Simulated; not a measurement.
System: GdBr3, space group C2/m.

The structure is monoclinic, space group C2/m (No. 12). Conventional cell: a = 7.224 Å, b = 12.512 Å, c = 6.840 Å, α = 90.00°, β = 110.60°, γ = 90.00°. Nearest to Gd lie 6 Br at 2.68 to 2.89 Å. Br has 2 Gd at 2.68 Å nearest. Nearest to Br lie 2 Gd at 2.89 Å. Farther neighbours and most contacts between anions are not listed.

```cif
data_structure
_symmetry_space_group_name_H-M 'P 1'
_symmetry_Int_Tables_number 1
_cell_length_a 7.2239
_cell_length_b 7.2239
_cell_length_c 6.8400
_cell_angle_alpha 100.132
_cell_angle_beta 100.132
_cell_angle_gamma 119.999
_cell_volume 289.36
loop_
_atom_site_label
_atom_site_type_symbol
_atom_site_fract_x
_atom_site_fract_y
_atom_site_fract_z
_atom_site_occupancy
Gd1 Gd 0.83300 0.16700 0.00000 1
Gd2 Gd 0.16700 0.83300 0.00000 1
Br3 Br 0.21000 0.21000 0.21000 1
Br4 Br 0.79000 0.79000 0.79000 1
Br5 Br 0.08300 0.41700 0.75000 1
Br6 Br 0.58300 0.91700 0.25000 1
Br7 Br 0.91700 0.58300 0.25000 1
Br8 Br 0.41700 0.08300 0.75000 1
```

Level of theory: PBEsol with U = 4.8 eV on Gd f; plane-wave spin-polarised DFT, collinear, default PAW files, self-consistent single point. Run with cutoff 420 eV, 6×6×6 k-mesh, Fermi-Dirac occupations, smearing width 0.1 eV, search for lower states off, initial order antiferro +-, supercell matrix ([1, 0, 0], [0, 1, 0], [0, 0, 1]), start orbitals atoms, PAW set soft 2, starting moments 7 -7 0 0 0 0 0 0 μB. Functional: PBEsol with U = 4.8 eV on Gd f. The cell is a database entry; whether it is the phase that this substance takes at low temperature was not checked, so the results belong to this structure alone. The program's own search for lower states was off in the run that this rests on. The 4f shell is half filled, so it carries no orbital moment to first order.

Give the site moment at this level of theory.

By Hund's rule a half-filled 4f shell holds seven parallel spins, so Gd carries about 7 μB. Opposed moments of equal size cancel, so the cell has no net moment. Symmetry leaves 3 kinds of site among the 8 atoms, and equivalent atoms carry values of equal size. Of the site moment by atom, the largest in size is 6.96 μB, on Gd1.

Site moment by atom:

| atom | site moment (μB) |
| --- | --- |
| Gd1 | 6.96 |
| Gd2 | -6.96 |
| Br3 | 0.00 |
| Br4 | 0.00 |
| Br5 | 0.00 |
| Br6 | 0.00 |
| Br7 | 0.00 |
| Br8 | 0.00 |

The run (SCF, PBEsol+U, spin-polarised, GdBr3, 8 atoms, k-mesh 6×6×6, cutoff 420 eV) took 90 s on 4 threads of Intel Xeon Platinum 8488C (Sapphire Rapids), shared host.

[Logs and program files are shortened in this print: banners, set-up blocks, solver, clock and traceback lines can be left out without a mark of their own.]

[Logs are printed without paths, hosts, clocks, repeated set-up lines and the standing remarks that a program may print on its own settings, such as how far it seeks lower states.]

[Hosts, paths, dates, database ids (printed as entryN), source tags and the programs' standing remarks are cut or masked in the printed files.]

[Where a cell is said to come from a database of computed structures, the database is the Materials Project.]
